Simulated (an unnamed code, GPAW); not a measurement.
# TiTeO (model structure): what the settings do to the optical spectrum, part 2 of 2

Aim: to see which settings the spectrum of TiTeO (model structure) depends on. The structure is a model built here, which may or may not match a known phase. The cell is first relaxed with the unnamed code.

GPAW 26.7.0; DFT, RPBE, plane-wave PAW (GPAW data sets), scalar-relativistic, RPA, optical limit.

So far. Step 3 (Ground state): There are states at the Fermi level within the smearing, so the occupations stay smeared and the carriers get a Drude term. Step 6 (Tetrahedron sum): The strongest peak goes from 7.66 to 7.76 eV.

## (8) Local-field cutoff, 20 eV (continued)

The Im polarisability per area has structure finer than the step of the table below, so its rows give means over 0.5 eV, whole bins alone (the curve runs from 0.305 to 16.5 eV). Peaks (eV: height): base run 11.40: 0.249; local-field cutoff, 20 eV 11.40: 0.242.

The runs together. The Im polarisability per area by photon energy; means over each step:

```
photon energy (eV)  base run (Å)  local-field cutoff, 20 eV (Å)
               1.0       0.00106                        0.00106
               1.5       0.00176                        0.00172
               2.0       0.00265                        0.00254
               2.5       0.00437                        0.00414
               3.0       0.00675                        0.00649
               3.5       0.00694                        0.00676
               4.0       0.00720                        0.00702
               4.5       0.00966                        0.00951
               5.0        0.0144                         0.0142
               5.5        0.0213                         0.0212
               6.0        0.0439                         0.0433
               6.5        0.0546                         0.0535
               7.0        0.0580                         0.0586
               7.5        0.0833                         0.0848
               8.0         0.125                          0.124
               8.5         0.132                          0.126
               9.0         0.121                          0.115
               9.5         0.133                          0.128
              10.0         0.158                          0.156
              10.5         0.180                          0.172
              11.0         0.208                          0.199
              11.5         0.241                          0.232
              12.0         0.199                          0.189
              12.5         0.173                          0.167
              13.0         0.171                          0.167
              13.5         0.201                          0.191
              14.0         0.227                          0.210
              14.5         0.250                          0.234
              15.0         0.247                          0.239
              15.5         0.233                          0.227
              16.0         0.267                          0.260
```

## (9) Broadening, 0.3 eV

Only the lines' width or shape changes, not the transitions.

The input, df.py:

```python
from gpaw.response.df import DielectricFunction

df = DielectricFunction('full.gpw', frequencies={'type': 'nonlinear', 'domega0': 0.03, 'omega2': 8},
                        ecut=30,
                        eta=0.3,
                        nbands=46,
                        truncation='2D',
                        rate=0.03,
                        txt='df.txt')
for direction in ['x']:
    df.get_polarizability(xc='RPA', direction=direction, filename=f'df_{direction}.csv')
```

Launch:

```bash
OMP_NUM_THREADS=1 python df.py
```

Numbers from this step:

| Item | Value |
| --- | --- |
| strongest absorbance peak | 7.614 eV |
| peak absorbance | 12.59 % |

The runs together. The absorbance of the free sheet by photon energy; read off at these points:

```
photon energy (eV)  base run (%)  broadening, 0.3 eV (%)
              0.50          2.13                    2.12
              1.00          6.79                    6.03
              1.50          7.18                    7.12
              1.84          10.7                    9.32
              1.88          10.6                    9.35
              2.00          9.80                    9.05
              2.50          6.62                    7.01
              3.00          8.02                    7.72
              3.50          8.18                    7.88
              3.59          8.35                    7.93
              4.00          6.51                    6.82
              4.50          7.41                    7.38
              4.70          8.61                    8.09
              5.00          8.30                    8.16
              5.50          7.75                    7.72
              6.00          6.56                    6.90
              6.50          7.76                    7.86
              7.00          10.3                    10.1
              7.50          13.3                    12.5
              7.61          13.4                    12.6
              7.67          13.4                    12.6
              8.00          11.7                    11.3
              8.50          8.62                    8.70
              9.00          6.32                    6.66
              9.50          6.05                    6.05
             10.00          4.96                    5.21
             10.50          4.87                    5.00
             11.00          4.63                    4.81
             11.50          4.83                    4.82
             12.00          4.36                    4.47
             12.50          4.04                    4.16
             13.00          3.86                    3.96
             13.50          3.98                    4.01
             14.00          3.91                    3.94
             14.50          3.77                    3.84
             15.00          3.99                    3.96
             15.50          3.73                    3.76
             16.00          3.39                    3.47
             16.50          3.40                    3.44
```

The strongest peak goes from 7.66 to 7.61 eV.

## (10) Runs side by side

Missteps, static runs and runs along another axis are left out of this table.

Results by setting:

```
no.                       run  strongest absorbance peak (eV)
  1  dielectric function, RPA                           7.660
  2           tetrahedron sum                           7.759
  3        broadening, 0.3 eV                           7.614
```

## (11) What came out

```
strongest absorbance peak : 7.66 eV
peak absorbance           : 13.4 %
```

In the base run the highest peak of the absorbance, the carriers’ rise at the lowest energies apart, is 13.4 % of normally incident light, at 7.66 eV (E ∥ x, up to 17 eV). The carriers' damping of 0.03 eV is typed, not computed; it shapes the response at the lowest energies. The run has no spin polarisation; magnetic order or correlation, untested here, could change the spectrum. Spin-orbit coupling is left out although heavy atoms are present. The sum runs over mesh points, so small or evenly spaced maxima can still be ripples of the mesh. The curves end at 17 eV, about where the summed bands run out. GPAW gives the polarisability directly, with the Coulomb interaction cut off across the sheet. In this version of GPAW the matrix elements of the optical limit are incomplete, which can lower ε − 1 by up to a tenth where first-row anions or d states rule, and shift it by more in d metals. GPAW's carrier term has the form −ωp²/(ω + i·rate)², which damps like twice the rate and fails at low energy, so the curves leave the lowest energies out.

[Machine, clock and banner lines and Python warnings are left out of the logs.]

[Logs are printed without paths, hosts, clocks, repeated set-up lines and the standing remarks that a program may print on its own settings, such as how far it seeks lower states.]

[Hosts, paths, dates, database ids (printed as entryN), source tags and the programs' standing remarks are cut or masked in the printed files.]
